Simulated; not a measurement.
## A failed many-body run on SnPS3 (Pc)

A first try at the G0W0 gap of SnPS3 (Pc), what the program said, and an input that works.

Method: G0W0 on LDA, plane waves, PAW.

## 1. The structure

Symmetry: Pc, No. 7, monoclinic system. The conventional cell has a = 6.513 Å, b = 7.488 Å, c = 11.310 Å, α = 90.00°, β = 124.00°, γ = 90.00°. Nearest to Sn lie 6 S at 2.88 to 3.17 Å. Sn has 5 S at 2.80 to 3.05 Å nearest. Nearest to P lie 3 S at 2.01 to 2.03 Å and 1 P at 2.20 Å. Nearest to P lie 3 S at 2.02 to 2.04 Å and 1 P at 2.20 Å. S has 1 P at 2.02 Å and 2 Sn at 2.83 to 3.08 Å nearest. Nearest to S lie 1 P at 2.02 Å and 2 Sn at 2.88 to 3.17 Å. Farther neighbours and most contacts between anions are not listed.

The cell and positions come from the Crystallography Open Database and are kept as given unless a step says otherwise. The default PAW set here is soft_2. Its files were made with PBE.

## 2. First try

The input, input.yaml:

```yaml
crystal:
  lattice:
    - [6.513, 0.0, 0.0]
    - [0.0, 7.488, 0.0]
    - [-6.3247841141, 0.0, 9.3761110691]
  atoms:
    - { symbol: Sn, position: [0.8046, 0.3856, 0.527] }
    - { symbol: Sn, position: [0.8046, 0.6144, 0.027] }
    - { symbol: Sn, position: [0.2409, 0.1245, 0.0279] }
    - { symbol: Sn, position: [0.2409, 0.8755, 0.5279] }
    - { symbol: P, position: [0.8728, 0.8608, 0.6836] }
    - { symbol: P, position: [0.8728, 0.1392, 0.1836] }
    - { symbol: P, position: [0.1266, 0.6447, 0.8174] }
    - { symbol: P, position: [0.1266, 0.3553, 0.3174] }
    - { symbol: S, position: [0.1021, 0.0517, 0.6942] }
    - { symbol: S, position: [0.1021, 0.9483, 0.1942] }
    - { symbol: S, position: [0.9025, 0.448, 0.805] }
    - { symbol: S, position: [0.9025, 0.552, 0.305] }
    - { symbol: S, position: [0.7038, 0.9462, 0.7788] }
    - { symbol: S, position: [0.7038, 0.0538, 0.2788] }
    - { symbol: S, position: [0.3652, 0.7437, 0.0149] }
    - { symbol: S, position: [0.3652, 0.2563, 0.5149] }
    - { symbol: S, position: [0.6407, 0.7511, 0.4898] }
    - { symbol: S, position: [0.6407, 0.2489, 0.9898] }
    - { symbol: S, position: [0.2859, 0.5633, 0.7147] }
    - { symbol: S, position: [0.2859, 0.4367, 0.2147] }
kpoints:
  mp_grid: { grid: [1, 1, 1] }
hamiltonian:
  xc: lda
scf:
  occupations: { method: fixed }
gw:
  n_empty_bands: 742
  ecut_chi: 80
  qp_bands: [v4, c4]
  qp_kpoints: band_edges
  screening: { model: contour_deformation }
```

On the command line:

```
> dft run input.yaml --threads 3 --pin off --max-ram 92160MiB --backend cuda --events-out ev --progress --plain --runs-dir out --devices 1 --max-vram 13GiB
```

Numbers of over 12 decimals in the logs are rounded to 6 here.

The program printed:

```text
GPUs: using 1 of 1 available (devices: 1).
Engine: dft, x86_64-unknown-linux-gnu
Pseudopotentials: kind: paw
Pseudopotential: Sn, paw, valence charge 14, recommended cutoff 420 eV (normal), Sn.paw
Pseudopotential: P, paw, valence charge 5, recommended cutoff 420 eV (normal), P.paw
Pseudopotential: S, paw, valence charge 6, recommended cutoff 420 eV (normal), S.paw
Functional definition: SPW92
  exchange = slater_x
  correlation = pw_c
device memory: the entry about to start is reckoned to put 2.2 GiB on a device that reports 37.7 GiB free (of which the cap on the GPU budget leaves the run 13.0 GiB)
GPU FFT provider: cuFFT
GPU libraries: cuBLAS 13.8.2, cuFFT 12.4.0, cuSOLVER 12.3.4
Crystal: 20 atoms, lattice volume = 457.267 Å³
Basis set: ecut = 420 eV, 8927 PW (Γ)
Bands: 94, of which v1, the nominal top of the filled ones, is band 74 counted from 1 (73 counted from 0)
Symmetry: 2 space group operations
Space group: Pc (ITA 7), of the structure as read, at distance tolerance 7.7e-5 Å
k-points: 1
Non-local potential: Sn, projectors of the file, l = 0: 2, l = 1: 2, l = 2: 2, l = 3: 2
Non-local potential: P, projectors of the file, l = 0: 2, l = 1: 2, l = 2: 2
Non-local potential: S, projectors of the file, l = 0: 2, l = 1: 2, l = 2: 2
PAW form: soft (Blöchl's): semilocal exchange-correlation on the pseudo side does not see the compensation charge
PAW frozen core: Sn, regenerated for the run's functional, and the local potential with it (the file was generated under x = pbe(κ = 0.804, μ = 0.219515), c = pbe(β = 0.066725))
PAW frozen core: P, regenerated for the run's functional, and the local potential with it (the file was generated under x = pbe(κ = 0.804, μ = 0.219515), c = pbe(β = 0.066725))
PAW frozen core: S, regenerated for the run's functional, and the local potential with it (the file was generated under x = pbe(κ = 0.804, μ = 0.219515), c = pbe(β = 0.066725))
PAW one-centre angular grid: Sn, 590 points (default); XC on 64 Gauss nodes
PAW one-centre angular grid: P, 110 points (default); XC on 64 Gauss nodes
PAW one-centre angular grid: S, 110 points (default); XC on 64 Gauss nodes
Initial density: superposition of atomic densities (neutral atoms: chi_scale 0, normalization atom), corrected by the library's trained network
Initial wavefunctions: pseudopotential atomic-orbital guess
GPU buffer pool allocated for 194400 grid points (all kernels)
GPU transforms: local potential and band sums: pruned to the plane-wave sphere, on 45×50×75
Functional: x = slater, c = lda
SCF iter   1: F=—  HF=-36863.489784 eV  |F-HF|=—  |Δ(HF+E_count)|=         —  Δρ=7.99e-3  dr2=3.56e-1  ethr=1.77e-3  ⟨swp⟩=5.0  Hψ=380  notcnv=0  defer=17
preconditioner: auto → Resta (q_TF=auto, 2.261 Å⁻¹)  ε∞=3.5  [insulator: Δε(μ)=2.149 eV  Ē_g=13.349 eV  n_scr=94 (ndim 8)  ℏωp=21.1 eV  f_vac=0.009  ε∞_Penn≈3.5]
SCF iter   2: F=—  HF=-36863.392144 eV  |F-HF|=—  |Δ(HF+E_count)|=   9.76e-2  Δρ=3.81e-3  dr2=5.72e-2  ethr=2.41e-4  ⟨swp⟩=2.0  Hψ=146  notcnv=0  defer=18
SCF iter   3: F=—  HF=-36863.377633 eV  |F-HF|=—  |Δ(HF+E_count)|=   1.45e-2  Δρ=1.05e-3  dr2=5.86e-3  ethr=3.87e-5  ⟨swp⟩=4.0  Hψ=160  notcnv=0  defer=18
SCF iter   4: F=—  HF=-36863.376706 eV  |F-HF|=—  |Δ(HF+E_count)|=   9.27e-4  Δρ=2.53e-4  dr2=4.62e-4  ethr=3.96e-6  ⟨swp⟩=3.0  Hψ=123  notcnv=0  defer=18
SCF iter   5: F=—  HF=-36863.376738 eV  |F-HF|=—  |Δ(HF+E_count)|=   3.17e-5  Δρ=8.34e-5  dr2=3.98e-5  ethr=3.12e-7  ⟨swp⟩=3.0  Hψ=192  notcnv=0  defer=18
SCF iter   6: F=—  HF=-36863.376740 eV  |F-HF|=—  |Δ(HF+E_count)|=   1.90e-6  Δρ=3.05e-5  dr2=7.84e-6  ethr=2.69e-8  ⟨swp⟩=2.0  Hψ=168  notcnv=0  defer=18
SCF iter   7: F=—  HF=-36863.376739 eV  |F-HF|=—  |Δ(HF+E_count)|=   1.15e-6  Δρ=6.93e-6  dr2=3.12e-7  ethr=5.30e-9  ⟨swp⟩=3.0  Hψ=152  notcnv=0  defer=18
[...]
NSCF: frozen V_eff on 1 k-points
device memory: the entry about to start is reckoned to put 1.5 GiB on a device that reports 30.4 GiB free (of which the cap on the GPU budget leaves the run 13.0 GiB)
NSCF: frozen V_eff on 1 k-points
device memory: the entry about to start is reckoned to put 1.5 GiB on a device that reports 30.4 GiB free (of which the cap on the GPU budget leaves the run 13.0 GiB)
NSCF: frozen V_eff on 1 k-points
device memory: the entry about to start is reckoned to put 1.5 GiB on a device that reports 30.4 GiB free (of which the cap on the GPU budget leaves the run 13.0 GiB)
NSCF: frozen V_eff on 1 k-points
device memory: the entry about to start is reckoned to put 1.5 GiB on a device that reports 30.4 GiB free (of which the cap on the GPU budget leaves the run 13.0 GiB)
NSCF: frozen V_eff on 1 k-points
device memory: the entry about to start is reckoned to put 1.4 GiB on a device that reports 30.4 GiB free (of which the cap on the GPU budget leaves the run 13.0 GiB)
NSCF: frozen V_eff on 1 k-points
device memory: the entry about to start is reckoned to put 1.5 GiB on a device that reports 30.3 GiB free (of which the cap on the GPU budget leaves the run 13.0 GiB)
NSCF: frozen V_eff on 1 k-points
device memory: the entry about to start is reckoned to put 1.5 GiB on a device that reports 30.3 GiB free (of which the cap on the GPU budget leaves the run 13.0 GiB)
NSCF: frozen V_eff on 1 k-points
device memory: the entry about to start is reckoned to put 1.5 GiB on a device that reports 32.3 GiB free (of which the cap on the GPU budget leaves the run 13.0 GiB)
NSCF: frozen V_eff on 1 k-points
device memory: the entry about to start is reckoned to put 1.5 GiB on a device that reports 37.9 GiB free (of which the cap on the GPU budget leaves the run 13.0 GiB)
NSCF: frozen V_eff on 1 k-points
device memory: the entry about to start is reckoned to put 1.5 GiB on a device that reports 37.9 GiB free (of which the cap on the GPU budget leaves the run 13.0 GiB)
NSCF: frozen V_eff on 1 k-points
device memory: the entry about to start is reckoned to put 1.5 GiB on a device that reports 37.9 GiB free (of which the cap on the GPU budget leaves the run 13.0 GiB)
NSCF: frozen V_eff on 1 k-points
device memory: the entry about to start is reckoned to put 1.5 GiB on a device that reports 37.9 GiB free (of which the cap on the GPU budget leaves the run 13.0 GiB)
NSCF: frozen V_eff on 1 k-points
SCF converged after 8 iterations
Free energy (F): -36863.376739 eV
Harris-Foulkes:  -36863.376739 eV  (|F-HF|=6.40e-8)
Internal energy: -36863.376739 eV  (E = F + TS)
E sigma→0 (E₀):  -36863.376739 eV
Fermi energy:    5.506190 eV
--- Per-component energies (eV) ---
  E_band       = -612.204826
  E_kinetic    = 2320.758018
  E_local      = -6538.527118  (includes V_loc(G=0)·N_el)
  E_nonlocal   = 378.151274
  E_hartree    = 3206.622774
  E_xc         = -2920.470761
  E_vxc        = -1695.069039  (∫ρ·V_xc dr)
  E_paw        = -24947.404703  (= ΣΔE_a)
  E_vpaw       = -1490.772960  (= ΣTr[D̂ρ^β])
  E_aug_tail   = 0.000031  (compensation charges beyond the density's cutoff)
  E_ewald      = -8366.513623
  E_core_change = 4.007369  (= ΣΔE_core)
  E_smearing   = -0.000000  (= −TS)
  E_closure    = 0.000000  (closes the sum)
  Σ components = -36863.376739   (vs F -36863.376739, Δ=0.00e0)
--- Band table (eV) ---
  k-point 0: bands = [... 70 lower, 5.1721, 5.2986, 5.3594, 5.5062, 7.6426, 7.8503, 8.2346, 8.2427, ... 16 higher]
--- G₀W₀: contour deformation, 6 samples at zero and on the imaginary axis and 1 off it, 1 q-point, 742 empty bands' worth ---
  eigenvalues of the whole cell's RPA ε∞ on this k-mesh (on a slab, of 1 + 4πα/V) = 7.7343, 8.3601, 10.0220; static W/v taken at q = 0 is 0.117011
  gw.qp_kpoints: band_edges: 1 of 1 stored k-point solved, in 1 pass; an edge of the gap read off the rows below is read off those points alone
    ik  band        ε_KS         Σx   Σc(E_QP)       V_xc       Z   E_QP_lin       E_QP  E_QP is
     0    71      5.1721   -18.1276     2.6121   -15.2693  0.7285     4.9247     4.9260  root
     0    72      5.2986   -17.7798     2.2365   -15.3581  0.7359     5.1128     5.1135  root
     0    73      5.3594   -17.8224     2.3930   -15.2100  0.7323     5.1391     5.1401  root
     0    74      5.5062   -17.5468     1.9871   -15.4222  0.7394     5.3683     5.3687  root
     0    75      7.6426    -8.0155    -4.1780   -12.7812  0.7594     8.2366     8.2303  root
     0    76      7.8503    -8.2469    -4.1617   -13.0086  0.7596     8.4572     8.4504  root
     0    77      8.2346    -8.1908    -4.2043   -13.0098  0.7586     8.8566     8.8492  root
     0    78      8.2427    -8.4220    -4.3721   -13.4370  0.7563     8.8936     8.8855  root
```

Run time: 11 s. Hardware: 1 × NVIDIA H100 80GB HBM3 (shared by 6 runs) with 3 threads of AMD EPYC 7R13 (Zen 3), shared host; peak memory 1.5 GiB.

**What went wrong?**

The run ended normally, though the input holds a fault or crude settings.

The fault: G0W0 on a mesh far too coarse. So few points can't sample the density or the screening, and the band edges may lie elsewhere in the zone.

It printed a gap of 2.86 eV, which is an artefact of the settings.

## 3. A better input

G0W0 replaces the xc potential by the self-energy, built once from these orbitals. Only a window of levels is corrected, while the sums run over the empty bands that the input names.

Changes to input.yaml since step 2:

```diff
@@ -27,3 +27,3 @@
 kpoints:
-  mp_grid: { grid: [1, 1, 1] }
+  mp_grid: { grid: [4, 2, 2] }
 hamiltonian:
@@ -33,4 +33,4 @@
 gw:
-  n_empty_bands: 742
-  ecut_chi: 80
+  n_empty_bands: 634
+  ecut_chi: 72
   qp_bands: [v4, c4]
```

The program printed:

```text
GPUs: using 1 of 1 available (devices: 1).
[...]
GPU FFT provider: cuFFT
GPU libraries: cuBLAS 13.8.2, cuFFT 12.4.0, cuSOLVER 12.3.4
Crystal: 20 atoms, lattice volume = 457.267 Å³
Basis set: ecut = 420 eV, 8927 PW (Γ)
Bands: 94, of which v1, the nominal top of the filled ones, is band 74 counted from 1 (73 counted from 0)
[... 1 set-up line as in the run before ...]
[...]
k-points: 12 of 16 (time reversal used)
[...]
GPU buffer pool allocated for 194400 grid points (all kernels)
[...]
SCF iter   1: F=—  HF=-36863.598261 eV  |F-HF|=—  |Δ(HF+E_count)|=         —  Δρ=6.01e-3  dr2=1.74e-1  ethr=1.77e-3  ⟨swp⟩=5.9  Hψ=4460  notcnv=0  defer=214
[...]
SCF iter   8: F=-36863.535646 eV  HF=-36863.535646 eV  |F-HF|=5.16e-8  |Δ(HF+E_count)|=   1.48e-8  Δρ=2.86e-6  dr2=6.96e-8  ethr=6.76e-11  ⟨swp⟩=15.1  Hψ=6397  notcnv=0
SCF 1 converged in 8 iterations: F = -36863.535646 eV  dr2 = 6.96e-8
[...]
0    71      5.1811   -17.7715     2.3197   -15.2655  0.7372     4.9942     4.9948  root
     0    72      5.2915   -17.1529     1.7198   -15.3453  0.7472     5.2035     5.2037  root
     0    73      5.3480   -17.2892     1.9607   -15.1981  0.7428     5.2173     5.2176  root
     0    74      5.4643   -16.8856     1.4488   -15.3991  0.7514     5.4266     5.4266  root
     0    75      7.6549    -8.4780    -3.6592   -12.8026  0.7726     8.3269     8.3203  root
     0    76      7.8637    -8.7558    -3.5953   -13.0056  0.7730     8.5246     8.5181  root
     0    77      8.2453    -8.6146    -3.7338   -13.0354  0.7702     8.9403     8.9324  root
     0    78      8.2636    -8.8075    -3.8922   -13.4222  0.7693     8.9948     8.9861  root
[...]
11    75      8.1412    -8.8714    -3.5983   -13.1022  0.7708     8.7802     8.7737  root
    11    76      8.1412    -8.8714    -3.5983   -13.1022  0.7708     8.7802     8.7737  root
    11    77      8.4354    -8.6294    -3.8877   -13.2215  0.7657     9.1489     9.1398  root
    11    78      8.4354    -8.6294    -3.8877   -13.2215  0.7657     9.1489     9.1398  root
[key lines of the parts left out:]
SCF converged after 8 iterations
Free energy (F): -36863.535646 eV
Fermi energy:    5.609683 eV
```

Run time: 1.9 min. Hardware: 1 × NVIDIA H100 80GB HBM3 (shared by 6 runs) with 3 threads; peak memory 3.3 GiB.

Numbers from this step:

| Property | Result |
| --- | --- |
| bands summed | 708 |
| RPA ε∞ on this mesh (eigenvalues) | 8.060, 8.774, 9.282 |
| plane waves in the screening matrix | 633 |
| q-points in the mesh | 16 |
| G0W0 gap on the mesh | 2.449 eV |
| k of the valence top | 0.25, -0.5, -0.5 |
| k of the conduction bottom | -0.5, 0, 0 |
| starting gap on the mesh | 1.799 eV |
| Z at the valence top | 0.7535 |
| Z at the conduction bottom | 0.7754 |
| least direct G0W0 gap on the computed points | 2.594 eV |

The gap on the mesh goes from 1.80 eV to 2.45 eV, a correction of +0.65 eV. Between the two edge states, bare exchange in place of the xc potential would open the gap by 5.50 eV, and correlation takes back 4.85 eV.

## 4. Outcome

| Item | Value |
| --- | --- |
| first try | converged after 11 s |
| better run | G0W0 gap on the mesh 2.45 eV (4×2×2 mesh, 634 empty bands, screening to 72 eV) |

**Reading.** The second run differs in: mesh, empty bands and screening cutoff (eV). Bands and cutoff are finite, so the gap is not at the basis limit. The miss can reach some tenths of an eV and take either sign; the mesh is an error of its own. The 4×2×2 mesh is coarse for this cell (its supercell is 15 Å along the shortest edge). The RPA ε∞ on it, from the LDA start, is 8.06, 8.77 and 9.28; such meshes misread the long-range screening, most where the gap is narrow. The many-body steps are scalar-relativistic: spin-orbit coupling is not in them.

[Paths, hosts, dates, memory and timing lines, banners, echoed tables and standing remarks are left out of the program output.]

[Logs are printed without paths, hosts, clocks, repeated set-up lines and the standing remarks that a program may print on its own settings, such as how far it seeks lower states.]

[Runs of the session that timed out or met a known fault of the program may be left out.]

[Cells called generated may have been cut or substituted from an entry of the Crystallography Open Database or the Materials Project.]

[Hosts, paths, dates, database ids (printed as entryN), source tags and the programs' standing remarks are cut or masked in the printed files.]
